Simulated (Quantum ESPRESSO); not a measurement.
# ZrO2 (Cubic zirconia): the gap against the share of exact exchange, part 2 of 3

How does the gap of ZrO2 (Cubic zirconia) depend on the share of exact exchange in a hybrid functional?

Quantum ESPRESSO 7.5; DFT PBE, scalar-relativistic, plane waves, PseudoDojo norm-conserving pseudopotentials, table sr-pbe-0.4.1-standard (the session's first sound run).

So far, gap on the ground-state mesh (eV): step 2 (ground state) 3.40.

The database entry behind the starting cell differs from later determinations by our own check (about 0.5 % short), so it need not match the best structure at ambient conditions.

**3. Hybrid run, α = 0.01**

A share α of the semilocal exchange (in the screened form, of its short-range part) is replaced by exact exchange; cell, mesh and files are the same in all hybrid runs, which are listed by α.

This step: DFT HSE-type hybrid, scalar-relativistic, plane waves, PseudoDojo norm-conserving pseudopotentials, table sr-pbe-0.4.1-standard (Quantum ESPRESSO 7.5).

Input file scf.in:

```
&CONTROL
  calculation = 'scf'
  prefix      = 'x'
  outdir      = './tmp'
  pseudo_dir  = './pseudo'
  tprnfor     = .false.
  tstress     = .false.
/
&SYSTEM
  ibrav        = 0
  nat          = 3
  ntyp         = 2
  ecutwfc      = 84.0
  input_dft    = 'hse'
  occupations  = 'fixed'
  nbnd         = 14
  nqx1         = 2
  nqx2         = 2
  nqx3         = 2
  ecutfock     = 126
  exx_fraction = 0.01
/
&ELECTRONS
  conv_thr         = 1.0d-08
  mixing_beta      = 0.7
  electron_maxstep = 100
/
ATOMIC_SPECIES
 Zr     91.2240  Zr.upf
 O      15.9990  O.upf
CELL_PARAMETERS angstrom
     0.000000000    2.535000000    2.535000000
     2.535000000    0.000000000    2.535000000
     2.535000000    2.535000000    0.000000000
ATOMIC_POSITIONS crystal
 Zr     0.000000000   0.000000000   0.000000000
 O      0.250000000   0.250000000   0.250000000
 O      0.750000000   0.750000000   0.750000000
K_POINTS automatic
 4 4 4 0 0 0
```

On the command line:

```sh
> OMP_NUM_THREADS=1 mpirun -n 4 pw.x -nk 4 -in scf.in > scf.out
```

The log of the run:

```text
[banner, memory and clock lines left out]
Program PWSCF v.7.5

     IMPORTANT: XC functional enforced from input :
     Exchange-correlation= HSE
                           (   1   4  12   4   0   0   0)
     EXX-fraction              =        0.25
     Any further DFT definition will be discarded
     Please, verify this is what you really want

     EXX fraction changed:   0.01
     Message from routine setup :
     BEWARE: nonlinear core correction is not consistent with hybrid XC
     Message from routine setup:
     using ibrav=0 with symmetry is DISCOURAGED, use correct ibrav instead

     EXX: q-point mesh:     2    2    2
     EXX: setup a grid of 40 q-points centered on each k-point
     (k+q)-points:
   0.0000000   0.0000000   0.0000000         1    1
  -0.3535534  -0.3535534   0.3535534         3    1
  -0.3535534   0.3535534  -0.3535534         3    4
  -0.7071068  -0.0000000   0.0000000         7    1
   0.3535534  -0.3535534  -0.3535534         3    3
  -0.0000000  -0.7071068   0.0000000         7    5
   0.0000000  -0.0000000  -0.7071068         7    9
   0.3535534   0.3535534   0.3535534         3    2
   0.1767767   0.1767767  -0.1767767         2    1
  -0.1767767  -0.1767767   0.1767767         2   -1
  -0.1767767   0.5303301  -0.5303301         5    4
   0.1767767  -0.5303301   0.5303301         5   -4
   0.5303301  -0.1767767  -0.5303301         5   -8
  -0.5303301   0.1767767   0.5303301         5    8
  -0.5303301  -0.5303301  -0.1767767         5   11
   0.5303301   0.5303301   0.1767767         5  -11
[...]
-0.7071068   0.3535534  -0.0000000         8    1
   0.3535534   0.0000000   0.3535534         6   -5
  -0.3535534   0.0000000   0.3535534         6   -6
   0.0000000   0.3535534  -0.0000000         4    5
  -0.3535534  -0.0000000  -0.3535534         6    5
   0.7071068  -0.3535534   0.0000000         8   -1
  -0.0000000  -0.3535534   0.0000000         4   -5
   0.3535534  -0.0000000  -0.3535534         6    6

     G-vector sticks info

     bravais-lattice index     =            0
     lattice parameter (alat)  =       6.7747  a.u.
     unit-cell volume          =     219.8672 (a.u.)^3
     number of atoms/cell      =            3
     number of atomic types    =            2
     number of electrons       =        24.00
     number of Kohn-Sham states=           14
     kinetic-energy cutoff     =      84.0000  Ry
     charge density cutoff     =     336.0000  Ry
     cutoff for Fock operator  =     126.0000  Ry
     scf convergence threshold =      1.0E-08
     mixing beta               =       0.7000
     number of iterations used =            8  plain     mixing
     Exchange-correlation= HSE
                           (   1   4  12   4   0   0   0)
     EXX-fraction              =        0.01

     celldm(1)=   6.774727  celldm(2)=   0.000000  celldm(3)=   0.000000
     celldm(4)=   0.000000  celldm(5)=   0.000000  celldm(6)=   0.000000

     crystal axes: (cart. coord. in units of alat)
               a(1) = (   0.000000   0.707107   0.707107 )
               a(2) = (   0.707107   0.000000   0.707107 )
               a(3) = (   0.707107   0.707107   0.000000 )

     reciprocal axes: (cart. coord. in units 2 pi/alat)
               b(1) = ( -0.707107  0.707107  0.707107 )
               b(2) = (  0.707107 -0.707107  0.707107 )
               b(3) = (  0.707107  0.707107 -0.707107 )

     PseudoPot. # 1 for Zr read from file:
     ./pseudo/Zr.upf
     Pseudo is Norm-conserving + core correction, Zval = 12.0
     Using radial grid of 1622 points,  6 beta functions with:
                l(1) =   0
                l(2) =   0
                l(3) =   1
                l(4) =   1
                l(5) =   2
                l(6) =   2

     PseudoPot. # 2 for O  read from file:
     ./pseudo/O.upf
     Pseudo is Norm-conserving + core correction, Zval =  6.0
     Using radial grid of  936 points,  5 beta functions with:
                l(1) =   0
                l(2) =   0
                l(3) =   1
                l(4) =   1
                l(5) =   2

     atomic species   valence    mass     pseudopotential
     Zr               12.00    91.22400     Zr( 1.00)
     O                 6.00    15.99900     O ( 1.00)

     48 Sym. Ops., with inversion, found

   Cartesian axes

     site n.     atom                  positions (alat units)
         1        Zr     tau(   1) = (   0.0000000   0.0000000   0.0000000  )
         2        O      tau(   2) = (   0.3535534   0.3535534   0.3535534  )
         3        O      tau(   3) = (   1.0606602   1.0606602   1.0606602  )

     number of k points=     8
                       cart. coord. in units 2pi/alat
        k(    1) = (   0.0000000   0.0000000   0.0000000), wk =   0.0312500
        k(    2) = (   0.1767767   0.1767767  -0.1767767), wk =   0.2500000
        k(    3) = (  -0.3535534  -0.3535534   0.3535534), wk =   0.1250000
        k(    4) = (   0.3535534   0.0000000   0.0000000), wk =   0.1875000
        k(    5) = (  -0.1767767  -0.5303301   0.5303301), wk =   0.7500000
        k(    6) = (   0.0000000  -0.3535534   0.3535534), wk =   0.3750000
        k(    7) = (  -0.7071068   0.0000000   0.0000000), wk =   0.0937500
        k(    8) = (  -0.7071068   0.3535534   0.0000000), wk =   0.1875000

     Dense  grid:    22995 G-vectors     FFT dimensions: (  40,  40,  40)

     EXX: ACE will be initialized later

     Initial potential from superposition of free atoms

     starting charge      23.9976, renormalised to      24.0000
     Starting wfcs are   18 randomized atomic wfcs

     per-process dynamical memory:    20.3 Mb

     Self-consistent Calculation

     iteration #  1     ecut=    84.00 Ry     beta= 0.70
     Davidson diagonalization with overlap
     ethr =  1.00E-02,  avg # of iterations =  2.0

     total energy              =    -167.27027428 Ry
     estimated scf accuracy    <       1.12044903 Ry

     iteration #  2     ecut=    84.00 Ry     beta= 0.70
     Davidson diagonalization with overlap
     ethr =  4.67E-03,  avg # of iterations =  4.4

     total energy              =    -167.27973281 Ry
     estimated scf accuracy    <       2.39157524 Ry

     iteration #  3     ecut=    84.00 Ry     beta= 0.70
     Davidson diagonalization with overlap
     ethr =  4.67E-03,  avg # of iterations =  3.0

     total energy              =    -167.80781740 Ry
     estimated scf accuracy    <       0.01220033 Ry

     iteration #  4     ecut=    84.00 Ry     beta= 0.70
     Davidson diagonalization with overlap
     ethr =  5.08E-05,  avg # of iterations =  4.5

     total energy              =    -167.80816512 Ry
[...]
-35.5614 -14.0655 -13.7102 -13.5705  -4.3088  -3.8366   7.5076   8.6700
     8.7194  10.8325  11.1974  11.2581  16.6344  16.8921

          k = 0.0000-0.3536 0.3536 (  2854 PWs)   bands (ev):

   -35.5696 -13.9595 -13.7380 -13.5160  -4.3799  -3.9131   7.6576   8.7471
     9.2603   9.7884  10.4177  11.8098  16.2710  17.1677

          k =-0.7071 0.0000 0.0000 (  2874 PWs)   bands (ev):

   -35.5532 -14.2132 -13.6248 -13.6248  -4.4103  -3.5886   6.4406   9.2579
     9.2579  10.8862  10.8862  12.4146  16.2599  17.2240

          k =-0.7071 0.3536 0.0000 (  2872 PWs)   bands (ev):

   -35.5531 -13.9321 -13.9321 -13.6290  -3.9821  -3.9821   7.6380   7.7262
    10.0219  10.0219  11.0205  12.2108  16.9131  17.0652

     highest occupied, lowest unoccupied level (ev):    12.4146   15.8135

!    total energy              =    -167.81250937 Ry
     estimated scf accuracy    <          1.2E-10 Ry

     convergence has been achieved in  11 iterations

     Using ACE for calculation of exact exchange

     EXX grid:     5209 G-vectors     FFT dimensions: (  25,  25,  25)
     ACE projected onto    14 (nbndproj) and applied to    14 (nbnd) bands

     EXX: now go back to refine exchange calculation

     per-process dynamical memory:   163.6 Mb

     Self-consistent Calculation

     iteration #  1     ecut=    84.00 Ry     beta= 0.70
     Davidson diagonalization with overlap
     ethr =  2.48E-10,  avg # of iterations =  8.8

     total energy              =    -167.71478152 Ry
     estimated scf accuracy    <       0.00002477 Ry

     iteration #  2     ecut=    84.00 Ry     beta= 0.70
     Davidson diagonalization with overlap
     ethr =  1.03E-07,  avg # of iterations =  3.4

     total energy              =    -167.71478749 Ry
     estimated scf accuracy    <       0.00002474 Ry

     iteration #  3     ecut=    84.00 Ry     beta= 0.70
     Davidson diagonalization with overlap
     ethr =  1.03E-07,  avg # of iterations =  2.2

     total energy              =    -167.71479194 Ry
     estimated scf accuracy    <       0.00000025 Ry

     iteration #  4     ecut=    84.00 Ry     beta= 0.70
     Davidson diagonalization with overlap
     ethr =  1.03E-09,  avg # of iterations =  4.8

     total energy              =    -167.71479225 Ry
     estimated scf accuracy    <       0.00000040 Ry

     iteration #  5     ecut=    84.00 Ry     beta= 0.70
     Davidson diagonalization with overlap
     ethr =  1.03E-09,  avg # of iterations =  3.5

     total energy              =    -167.71479235 Ry
     estimated scf accuracy    <       0.00000001 Ry

     iteration #  6     ecut=    84.00 Ry     beta= 0.70
     Davidson diagonalization with overlap
     ethr =  4.88E-11,  avg # of iterations =  2.2

     End of self-consistent calculation

          k = 0.0000 0.0000 0.0000 (  2837 PWs)   bands (ev):

   -35.7588 -13.5303 -13.5303 -13.5303  -5.8846  -3.2647   7.0715   7.0715
     7.0715  11.8366  11.8366  11.8366  15.8410  15.8410

          k = 0.1768 0.1768-0.1768 (  2860 PWs)   bands (ev):

   -35.7346 -13.9158 -13.5685 -13.5685  -5.1773  -3.7099   7.5998   7.5998
     8.5114  10.7387  11.0642  11.0642  16.5459  16.5459

          k =-0.3536-0.3536 0.3536 (  2884 PWs)   bands (ev):

   -35.7088 -14.2525 -13.6041 -13.6041  -4.9102  -3.6071   8.0999   8.0999
     9.8286   9.8846  10.7209  10.7209  16.4942  16.4942

          k = 0.3536 0.0000 0.0000 (  2858 PWs)   bands (ev):

   -35.7263 -13.9526 -13.6245 -13.6245  -4.8264  -3.9546   7.8139   7.8139
     8.6034   9.3179  11.7988  11.7988  16.4737  16.6867

          k =-0.1768-0.5303 0.5303 (  2864 PWs)   bands (ev):

   -35.7014 -14.1611 -13.8024 -13.6611  -4.4127  -3.9373   7.4554   8.6199
     8.6693  10.7894  11.1567  11.2170  16.6591  16.9206

          k = 0.0000-0.3536 0.3536 (  2854 PWs)   bands (ev):

   -35.7096 -14.0546 -13.8300 -13.6057  -4.4826  -4.0162   7.6058   8.6970
     9.2113   9.7427  10.3729  11.7702  16.2960  17.1949

          k =-0.7071 0.0000 0.0000 (  2874 PWs)   bands (ev):

   -35.6922 -14.3084 -13.7149 -13.7149  -4.5180  -3.6880   6.3845   9.2057
     9.2057  10.8430  10.8430  12.3737  16.2845  17.2578

          k =-0.7071 0.3536 0.0000 (  2872 PWs)   bands (ev):

   -35.6930 -14.0263 -14.0263 -13.7204  -4.0840  -4.0840   7.5865   7.6725
     9.9761   9.9761  10.9790  12.1719  16.9380  17.0960

     highest occupied, lowest unoccupied level (ev):    12.3737   15.8410

!    total energy              =    -167.71479235 Ry
     estimated scf accuracy    <          2.9E-09 Ry

     convergence has been achieved in   6 iterations

     Using ACE for calculation of exact exchange
     ACE projected onto    14 (nbndproj) and applied to    14 (nbnd) bands

     total energy              =    -167.71479244 Ry
     Harris-Foulkes estimate   =    -167.71479245 Ry
     est. exchange err (dexx)  =       0.00000009 Ry
     - averaged Fock potential =       0.42351814 Ry
     + Fock energy (ACE)       =      -0.21176623 Ry

     EXX: now go back to refine exchange calculation

     per-process dynamical memory:   161.8 Mb

     Self-consistent Calculation

     iteration #  1     ecut=    84.00 Ry     beta= 0.70
     Davidson diagonalization with overlap
     ethr =  4.88E-11,  avg # of iterations =  4.4

     total energy              =    -167.71479244 Ry
     estimated scf accuracy    <       0.00000002 Ry

     iteration #  2     ecut=    84.00 Ry     beta= 0.70
     Davidson diagonalization with overlap
     ethr =  9.31E-11,  avg # of iterations =  4.2

     total energy              =    -167.71479244 Ry
     estimated scf accuracy    <       0.00000003 Ry

     iteration #  3     ecut=    84.00 Ry     beta= 0.70
     Davidson diagonalization with overlap
     ethr =  9.31E-11,  avg # of iterations =  2.8

     End of self-consistent calculation

          k = 0.0000 0.0000 0.0000 (  2837 PWs)   bands (ev):

   -35.7588 -13.5302 -13.5302 -13.5302  -5.8847  -3.2647   7.0714   7.0714
     7.0714  11.8365  11.8365  11.8365  15.8410  15.8410

          k = 0.1768 0.1768-0.1768 (  2860 PWs)   bands (ev):

   -35.7346 -13.9157 -13.5685 -13.5685  -5.1774  -3.7100   7.5997   7.5997
     8.5113  10.7386  11.0641  11.0641  16.5459  16.5459

          k =-0.3536-0.3536 0.3536 (  2884 PWs)   bands (ev):

   -35.7087 -14.2525 -13.6041 -13.6041  -4.9103  -3.6072   8.0999   8.0999
     9.8285   9.8845  10.7208  10.7208  16.4943  16.4943

          k = 0.3536 0.0000 0.0000 (  2858 PWs)   bands (ev):

   -35.7263 -13.9526 -13.6245 -13.6245  -4.8265  -3.9547   7.8138   7.8138
     8.6034   9.3179  11.7987  11.7987  16.4738  16.6868

          k =-0.1768-0.5303 0.5303 (  2864 PWs)   bands (ev):

   -35.7014 -14.1611 -13.8024 -13.6610  -4.4128  -3.9374   7.4554   8.6198
     8.6692  10.7893  11.1566  11.2169  16.6592  16.9207

          k = 0.0000-0.3536 0.3536 (  2854 PWs)   bands (ev):

   -35.7096 -14.0545 -13.8299 -13.6057  -4.4827  -4.0163   7.6058   8.6969
     9.2112   9.7426  10.3728  11.7701  16.2960  17.1950

          k =-0.7071 0.0000 0.0000 (  2874 PWs)   bands (ev):

   -35.6922 -14.3084 -13.7149 -13.7149  -4.5181  -3.6881   6.3844   9.2056
     9.2056  10.8430  10.8430  12.3736  16.2845  17.2578

          k =-0.7071 0.3536 0.0000 (  2872 PWs)   bands (ev):

   -35.6930 -14.0263 -14.0263 -13.7204  -4.0841  -4.0841   7.5865   7.6724
     9.9760   9.9760  10.9789  12.1718  16.9381  17.0961

     highest occupied, lowest unoccupied level (ev):    12.3736   15.8410

!    total energy              =    -167.71479245 Ry
     estimated scf accuracy    <          3.4E-10 Ry

     convergence has been achieved in   3 iterations

     Using ACE for calculation of exact exchange
     ACE projected onto    14 (nbndproj) and applied to    14 (nbnd) bands

!!   total energy              =    -167.71479245 Ry
     Harris-Foulkes estimate   =    -167.71479245 Ry
     est. exchange err (dexx)  =          5.2E-11 Ry
     - averaged Fock potential =       0.42353294 Ry
     + Fock energy (ACE)       =      -0.21176671 Ry

     EXX self-consistency reached

     XML data file, charge density, pseudopotentials, collected wavefunctions
```

Wall time 6.7 s (4 MPI ranks of Arm Neoverse V2, shared host); peak memory 0.2 GiB; 27 s of CPU time.

This step gave:

| Quantity | Value |
| --- | --- |
| free energy | -2281.8760 eV |
| energy per atom | -760.6253 eV |
| gap on the mesh of this run | 3.467 eV |

At α = 0.01 the gap is 3.467 eV.

**4. Hybrid run, α = 0.05**

Against step 3, at the same geometry, the exact exchange changes.

Changes to scf.in since step 3:

```diff
@@ -20,3 +20,3 @@
   ecutfock     = 126
-  exx_fraction = 0.01
+  exx_fraction = 0.05
 /
```

The log of the run:

```text
[banner, memory and clock lines left out]
Program PWSCF v.7.5

     IMPORTANT: XC functional enforced from input :
     Exchange-correlation= HSE
                           (   1   4  12   4   0   0   0)
     EXX-fraction              =        0.25
     Any further DFT definition will be discarded
     Please, verify this is what you really want

     EXX fraction changed:   0.05
     Message from routine setup :
     BEWARE: nonlinear core correction is not consistent with hybrid XC
[...]
estimated scf accuracy    <          1.1E-09 Ry

     convergence has been achieved in   3 iterations

     Using ACE for calculation of exact exchange
     ACE projected onto    14 (nbndproj) and applied to    14 (nbnd) bands

!!   total energy              =    -167.32432968 Ry
     Harris-Foulkes estimate   =    -167.32432968 Ry
     est. exchange err (dexx)  =          1.0E-10 Ry
     - averaged Fock potential =       2.11825576 Ry
     + Fock energy (ACE)       =      -1.05912923 Ry

     EXX self-consistency reached

     XML data file, charge density, pseudopotentials, collected wavefunctions
```

Run time: 8.4 s. Hardware: 4 MPI ranks; peak memory 0.2 GiB.

At α = 0.05 the gap is 3.743 eV, +276 meV from α = 0.01.

**5. Hybrid run, α = 0.1**

Against step 4, at the same geometry, the exact exchange changes.

Changes to scf.in since step 4:

```diff
@@ -20,3 +20,3 @@
   ecutfock     = 126
-  exx_fraction = 0.05
+  exx_fraction = 0.1
 /
```

The log of the run:

```text
[banner, memory and clock lines left out]
Program PWSCF v.7.5

     IMPORTANT: XC functional enforced from input :
     Exchange-correlation= HSE
                           (   1   4  12   4   0   0   0)
     EXX-fraction              =        0.25
     Any further DFT definition will be discarded
     Please, verify this is what you really want

     EXX fraction changed:   0.10
     Message from routine setup :
     BEWARE: nonlinear core correction is not consistent with hybrid XC
[...]
estimated scf accuracy    <          4.8E-10 Ry

     convergence has been achieved in   3 iterations

     Using ACE for calculation of exact exchange
     ACE projected onto    14 (nbndproj) and applied to    14 (nbnd) bands

!!   total energy              =    -166.83715012 Ry
     Harris-Foulkes estimate   =    -166.83715012 Ry
     est. exchange err (dexx)  =          2.5E-09 Ry
     - averaged Fock potential =       4.23796185 Ry
     + Fock energy (ACE)       =      -2.11898537 Ry

     EXX self-consistency reached

     XML data file, charge density, pseudopotentials, collected wavefunctions
```

The job ended after 8.9 s (4 MPI ranks; peak memory 0.2 GiB; 35 s of CPU time).

At α = 0.1 the gap is 4.092 eV, +349 meV from α = 0.05.

**6. Hybrid run, α = 0.15**

The geometry of step 5 again, with the exact exchange changed.

Changes to scf.in since step 5:

```diff
@@ -20,3 +20,3 @@
   ecutfock     = 126
-  exx_fraction = 0.1
+  exx_fraction = 0.15
 /
```

The log of the run:

```text
[banner, memory and clock lines left out]
Program PWSCF v.7.5

     IMPORTANT: XC functional enforced from input :
     Exchange-correlation= HSE
                           (   1   4  12   4   0   0   0)
     EXX-fraction              =        0.25
     Any further DFT definition will be discarded
     Please, verify this is what you really want

     EXX fraction changed:   0.15
     Message from routine setup :
     BEWARE: nonlinear core correction is not consistent with hybrid XC
[...]
estimated scf accuracy    <          3.4E-10 Ry

     convergence has been achieved in   3 iterations

     Using ACE for calculation of exact exchange
     ACE projected onto    14 (nbndproj) and applied to    14 (nbnd) bands

!!   total energy              =    -166.35095073 Ry
     Harris-Foulkes estimate   =    -166.35095074 Ry
     est. exchange err (dexx)  =          1.8E-09 Ry
     - averaged Fock potential =       6.35906613 Ry
     + Fock energy (ACE)       =      -3.17953975 Ry

     EXX self-consistency reached

     XML data file, charge density, pseudopotentials, collected wavefunctions
```

It took 10 s on 4 MPI ranks; peak memory 0.2 GiB; 40 s of CPU time.

At α = 0.15 the gap is 4.446 eV, +353 meV from α = 0.1.

[end of part 2 of 3]

[Launcher and loader lines and one remark on files are left out of these logs.]

[Logs are printed without paths, hosts, clocks, repeated set-up lines and the standing remarks that a program may print on its own settings, such as how far it seeks lower states.]

[Hosts, paths, dates, database ids (printed as entryN), source tags and the programs' standing remarks are cut or masked in the printed files.]
